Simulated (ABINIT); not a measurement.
# Cu2O (Cuprite): G0W0 with ABINIT, start to end

How does a plane-wave GW calculation on Cu2O (Cuprite) run from the first input to the gap?

Method: LDA and many-body steps on it, plane waves, in ABINIT 10.8.3.

Report form: the programs' logs are mostly left out.

The database entry behind the starting cell differs from later determinations by our own check (0.1 to 0.3 % short, probably kX units), so it need not match the best structure at ambient conditions.

## (1) The structure

It takes space group Pn-3m (No. 224, cubic). The conventional cell has a = 4.260 Å, b = 4.260 Å, c = 4.260 Å, α = 90.00°, β = 90.00°, γ = 90.00°. Nearest to Cu lie 2 O at 1.84 Å. O has 4 Cu at 1.84 Å nearest. Farther neighbours and most contacts between anions are not listed.

As a file:

```cif
data_structure
_symmetry_space_group_name_H-M 'P 1'
_symmetry_Int_Tables_number 1
_cell_length_a 4.2600
_cell_length_b 4.2600
_cell_length_c 4.2600
_cell_angle_alpha 90.000
_cell_angle_beta 90.000
_cell_angle_gamma 90.000
_cell_volume 77.31
loop_
_atom_site_label
_atom_site_type_symbol
_atom_site_fract_x
_atom_site_fract_y
_atom_site_fract_z
_atom_site_occupancy
Cu1 Cu 0.25000 0.25000 0.25000 1
Cu2 Cu 0.25000 0.75000 0.75000 1
Cu3 Cu 0.75000 0.75000 0.25000 1
Cu4 Cu 0.75000 0.25000 0.75000 1
O5 O 0.00000 0.00000 0.00000 1
O6 O 0.50000 0.50000 0.50000 1
```

The cell and positions come from the Crystallography Open Database and are kept as given unless a step says otherwise.

## (2) Ground state

This step: ABINIT 10.8.3; DFT, LDA, plane waves, norm-conserving pseudopotentials.

The ground-state density comes first.

The input, run.abi:

```
acell 3*1.0 Angstrom
rprim 
  4.260000000000 0.000000000000 0.000000000000
  0.000000000000 4.260000000000 0.000000000000
  0.000000000000 0.000000000000 4.260000000000
ntypat 2
znucl 29 8
natom 6
typat 1 1 1 1 2 2
xred 
  0.250000000000 0.250000000000 0.250000000000
  0.250000000000 0.750000000000 0.750000000000
  0.750000000000 0.750000000000 0.250000000000
  0.750000000000 0.250000000000 0.750000000000
  0.000000000000 0.000000000000 0.000000000000
  0.500000000000 0.500000000000 0.500000000000
pp_dirpath "pseudos"
pseudos "Cu.upf, O.upf"
ecut 38
ngkpt 6 6 6
nshiftk 1
shiftk 0 0 0
kptopt 1
chksymbreak 0
nband 51
occopt 1
tolvrs 1e-10
nstep 60
prtwf 0
optforces 0
optstress 0
indata_prefix "in"
outdata_prefix "out"
tmpdata_prefix "tmp"
```

Launch:

```bash
> OMP_NUM_THREADS=1 mpirun -n 4 abinit run.abi > log
```

It took 71 s on 4 MPI ranks of Arm Neoverse V2, shared host; peak memory 0.42 GiB.

This step gave:

* total energy: -21517.8523 eV
* gap: 0.5080 eV
* k of the valence top: 0, 0, 0
* k of the conduction bottom: 0, 0, 0
* least direct gap: 0.5080 eV

The gap is direct, at Γ.

## (3) Bands along the symmetry lines

Levels along a band path, at the cheap level, show where the edges lie and whether the meshes to come will hold them.

The input, run.abi:

```
acell 3*1.0 Angstrom
rprim 
  4.260000000000 0.000000000000 0.000000000000
  0.000000000000 4.260000000000 0.000000000000
  0.000000000000 0.000000000000 4.260000000000
ntypat 2
znucl 29 8
natom 6
typat 1 1 1 1 2 2
xred 
  0.250000000000 0.250000000000 0.250000000000
  0.250000000000 0.750000000000 0.750000000000
  0.750000000000 0.750000000000 0.250000000000
  0.750000000000 0.250000000000 0.750000000000
  0.000000000000 0.000000000000 0.000000000000
  0.500000000000 0.500000000000 0.500000000000
pp_dirpath "pseudos"
pseudos "Cu.upf, O.upf"
ecut 38
iscf -2
irdden 1
kptopt 0
nkpt 50
kpt 
  0.00000000 0.00000000 0.00000000
  0.00000000 0.06250000 0.00000000
  0.00000000 0.12500000 0.00000000
  0.00000000 0.18750000 0.00000000
  0.00000000 0.25000000 0.00000000
  0.00000000 0.31250000 0.00000000
  0.00000000 0.37500000 0.00000000
  0.00000000 0.43750000 0.00000000
  0.00000000 0.50000000 0.00000000
  0.06250000 0.50000000 0.00000000
  0.12500000 0.50000000 0.00000000
  0.18750000 0.50000000 0.00000000
  0.25000000 0.50000000 0.00000000
  0.31250000 0.50000000 0.00000000
  0.37500000 0.50000000 0.00000000
  0.43750000 0.50000000 0.00000000
  0.50000000 0.50000000 0.00000000
  0.43750000 0.43750000 0.00000000
  0.37500000 0.37500000 0.00000000
  0.31250000 0.31250000 0.00000000
  0.25000000 0.25000000 0.00000000
  0.18750000 0.18750000 0.00000000
  0.12500000 0.12500000 0.00000000
  0.06250000 0.06250000 0.00000000
  0.00000000 0.00000000 0.00000000
  0.06250000 0.06250000 0.06250000
  0.12500000 0.12500000 0.12500000
  0.18750000 0.18750000 0.18750000
  0.25000000 0.25000000 0.25000000
  0.31250000 0.31250000 0.31250000
  0.37500000 0.37500000 0.37500000
  0.43750000 0.43750000 0.43750000
  0.50000000 0.50000000 0.50000000
  0.43750000 0.50000000 0.43750000
  0.37500000 0.50000000 0.37500000
  0.31250000 0.50000000 0.31250000
  0.25000000 0.50000000 0.25000000
  0.18750000 0.50000000 0.18750000
  0.12500000 0.50000000 0.12500000
  0.06250000 0.50000000 0.06250000
  0.00000000 0.50000000 0.00000000
  0.50000000 0.50000000 0.50000000
  0.50000000 0.50000000 0.43750000
  0.50000000 0.50000000 0.37500000
  0.50000000 0.50000000 0.31250000
  0.50000000 0.50000000 0.25000000
  0.50000000 0.50000000 0.18750000
  0.50000000 0.50000000 0.12500000
  0.50000000 0.50000000 0.06250000
  0.50000000 0.50000000 0.00000000
istwfk *1
nband 51
nbdbuf 2
tolwfr 1e-08
nstep 40
prtwf 0
prtvol 0
indata_prefix "in"
outdata_prefix "out"
tmpdata_prefix "tmp"
```

It took 86 s on 4 MPI ranks; peak memory 0.51 GiB.

This step gave:

- gap: 0.5080 eV
- k of the valence top: 0, 0, 0
- k of the conduction bottom: 0, 0, 0
- least direct gap: 0.5080 eV

The gap is 0.508 eV, as in the run before at this level.

The electronic bands at the labelled points (eV, zero at the top of the highest filled band):

```csv
point,band 41,band 42,band 43,band 44,band 45,band 46,band 47,band 48
Γ,-1.45,0.00,0.00,0.00,0.51,1.19,1.19,7.82
halfway,-1.50,-1.36,-0.16,-0.16,1.03,2.13,2.56,6.96
X,-1.17,-1.17,-0.42,-0.42,2.23,2.23,4.21,4.21
halfway,-1.22,-1.22,-0.56,-0.56,2.21,2.21,3.87,3.87
M,-1.19,-1.19,-0.67,-0.67,1.89,1.89,3.80,3.80
halfway,-1.46,-1.21,-0.57,-0.30,1.44,2.51,3.13,5.35
Γ,-1.45,0.00,0.00,0.00,0.51,1.19,1.19,7.82
halfway,-1.47,-0.84,-0.84,-0.50,1.83,3.12,3.12,4.57
R,-1.05,-0.54,-0.54,-0.54,2.40,2.40,2.40,4.81
halfway,-1.23,-1.07,-0.73,-0.57,2.28,2.86,3.05,4.44
X,-1.17,-1.17,-0.42,-0.42,2.23,2.23,4.21,4.21
jump to R,-1.05,-0.54,-0.54,-0.54,2.40,2.40,2.40,4.81
halfway,-0.93,-0.93,-0.91,-0.58,1.74,3.25,3.25,3.45
M,-1.19,-1.19,-0.67,-0.67,1.89,1.89,3.80,3.80
```

## (4) Empty states on the mesh, 4×4×4 mesh, 147 bands

The sums over transitions need many empty states on a uniform mesh; this step solves for them.

The input, run.abi:

```
acell 3*1.0 Angstrom
rprim 
  4.260000000000 0.000000000000 0.000000000000
  0.000000000000 4.260000000000 0.000000000000
  0.000000000000 0.000000000000 4.260000000000
ntypat 2
znucl 29 8
natom 6
typat 1 1 1 1 2 2
xred 
  0.250000000000 0.250000000000 0.250000000000
  0.250000000000 0.750000000000 0.750000000000
  0.750000000000 0.750000000000 0.250000000000
  0.750000000000 0.250000000000 0.750000000000
  0.000000000000 0.000000000000 0.000000000000
  0.500000000000 0.500000000000 0.500000000000
pp_dirpath "pseudos"
pseudos "Cu.upf, O.upf"
ecut 38
ngkpt 4 4 4
nshiftk 1
shiftk 0 0 0
kptopt 1
chksymbreak 0
iscf -2
irdden 1
istwfk *1
nband 147
nbdbuf 12
tolwfr 1e-09
nstep 60
prtvol 0
indata_prefix "in"
outdata_prefix "out"
tmpdata_prefix "tmp"
```

The job ended after 68 s (4 MPI ranks; peak memory 0.45 GiB; 4.6 min of CPU time).

Numbers from this step:

```yaml
gap: 0.5080 eV
k_of_the_valence_top: 0, 0, 0
k_of_the_conduction_bottom: 0, 0, 0
least_direct_gap: 0.5080 eV
k_points_computed: 10
lowest_point_of_the_top_converged_band_above_the_valence_top: 56.9654 eV
```

On this mesh the gap is 0.508 eV.

## (5) Screening, 4×4×4 mesh, 135 bands, screening to 130.6 eV

The RPA dielectric matrix is built and inverted for each q.

This step: RPA screening on LDA, plane waves, norm-conserving pseudopotentials.

Edit run.abi of step 4 so:

```diff
@@ -24,10 +24,11 @@
 chksymbreak 0
-iscf -2
-irdden 1
 istwfk *1
-nband 147
-nbdbuf 12
-tolwfr 1e-09
-nstep 60
-prtvol 0
+occopt 1
+irdwfk 1
+optdriver 3
+nband 135
+ecuteps 4.8
+inclvkb 2
+awtr 1
+symchi 1
 indata_prefix "in"
```

It took 2.7 min on 4 MPI ranks; peak memory 1.8 GiB; 11 min of CPU time.

This step gave:

```yaml
eps_infinity_with_local_fields_on_this_mesh_along_the_program_s_q_direction: 11.40
the_same_without_local_fields: 12.05
plasma_frequency: 39.62 eV
plane_waves_in_the_screening_matrix: 251
```

Local fields lower ε∞ by 5 %.

## (6) Self-energy, 4×4×4 mesh, 135 bands, screening to 130.6 eV

The self-energy is evaluated for the states that the input lists, and the levels follow from it, in one-shot runs by the linearised quasiparticle equation.

This step: G0W0 on LDA, plane waves, norm-conserving pseudopotentials.

Edit run.abi of step 5 so:

```diff
@@ -27,8 +27,15 @@
 irdwfk 1
-optdriver 3
+optdriver 4
 nband 135
+gwcalctyp 0
+ecutsigx 38
+symsigma 1
+nkptgw 1
+kptgw 
+  0.0000000000 0.0000000000 0.0000000000
+bdgw 
+  42 47
 ecuteps 4.8
-inclvkb 2
-awtr 1
-symchi 1
+irdscr 1
+ppmodel 1
 indata_prefix "in"
```

Wall time 8.7 s (4 MPI ranks); peak memory 1.6 GiB.

This step gave:

```yaml
g0w0_gap_on_the_points_computed: 1.361 eV
starting_gap_on_the_mesh: 0.5080 eV
k_of_the_valence_top: 0, 0, 0
k_of_the_conduction_bottom: 0, 0, 0
z_at_the_valence_top: 0.747
z_at_the_conduction_bottom: 0.755
least_direct_g0w0_gap_on_the_computed_points: 1.361 eV
```

The gap on the mesh goes from 0.51 eV to 1.36 eV, a correction of +0.85 eV.

Limits: finite bands, cutoff and mesh; d shell near the gap, gap tends to lie low; coarse k mesh. v1 is the top filled band, c1 the lowest empty one. The levels before and after the correction (eV, zero at the valence-band top of each column):

```
           conduction bottom  valence top
Kohn-Sham               0.51         0.00
     G0W0               1.36         0.00
```

```csv
,level,energy (eV)
Kohn-Sham,Γ v3-v1,0.000
Kohn-Sham,Γ c1,0.508
Kohn-Sham,Γ c2-c3,1.194
G0W0,Γ v3-v1,0.000
G0W0,Γ c1,1.361
G0W0,Γ c2-c3,1.491
```

## (7) Where the time went

Times are wall times on 4 MPI ranks of Arm Neoverse V2, shared host, good to a factor of about two.

| step | time | share | memory (GiB) |
| --- | --- | --- | --- |
| ground state | 71 s | 18 % | 0.42 |
| bands along the symmetry lines | 86 s | 22 % | 0.51 |
| empty states on the mesh | 68 s | 17 % | 0.45 |
| screening | 2.7 min | 41 % | 1.8 |
| self-energy | 8.7 s | 2 % | 1.6 |

## (8) Summary of results

```
LDA gap              : 0.51 eV, direct
G0W0 gap on the mesh : 1.36 eV
GW settings          : 4×4×4 mesh, 135 bands, screening to 130.6 eV, Godby-Needs plasmon pole
known limits         : not at the basis limit; d shell near the gap, gap tends to lie low; coarse k mesh
```

**Reading.** G0W0 moves the gap on the mesh from 0.51 eV to 1.36 eV (+0.85 eV), with Z of 0.75 and 0.76 at the edges. Local fields lower the RPA ε∞ on this mesh from 12.05 to 11.40. Only 1 of the mesh's irreducible points was corrected, so a valley elsewhere could overtake. The dearest step here is «screening». Bands and cutoff are finite, so the gap is not at the basis limit. The miss can reach some tenths of an eV and take either sign; the mesh is an error of its own. In the G0W0 run levels were corrected at 1 k point alone, so a gap called «on the mesh» is the least over those, and an edge elsewhere would be missed. The 4×4×4 mesh is coarse for this cell, which bears on the long-range parts of exchange and screening. A d shell, filled or nearly so, lies near the gap. One-shot GW converges very slowly in bands there, not always from below, and on a semilocal start the gap tends to come out low; starts rich in exact exchange can overshoot instead.

[Paths, hosts, dates, memory and timing lines, banners, echoed tables and standing remarks are left out of the program output.]

[Logs are printed without paths, hosts, clocks, repeated set-up lines and the standing remarks that a program may print on its own settings, such as how far it seeks lower states.]

[Runs of the session that timed out or met a known fault of the program may be left out.]

[Hosts, paths, dates, database ids (printed as entryN), source tags and the programs' standing remarks are cut or masked in the printed files.]

[G0W0 gaps are taken among the corrected bands and points alone; a level outside them can change the order at an edge.]

[Where the unnamed code stands beside ABINIT at settings called matched, ABINIT's density can come from a denser mesh and the files from another edition; pairs whose starting gaps differed by over 0.03 eV were left out, so agreement reads better than it is.]
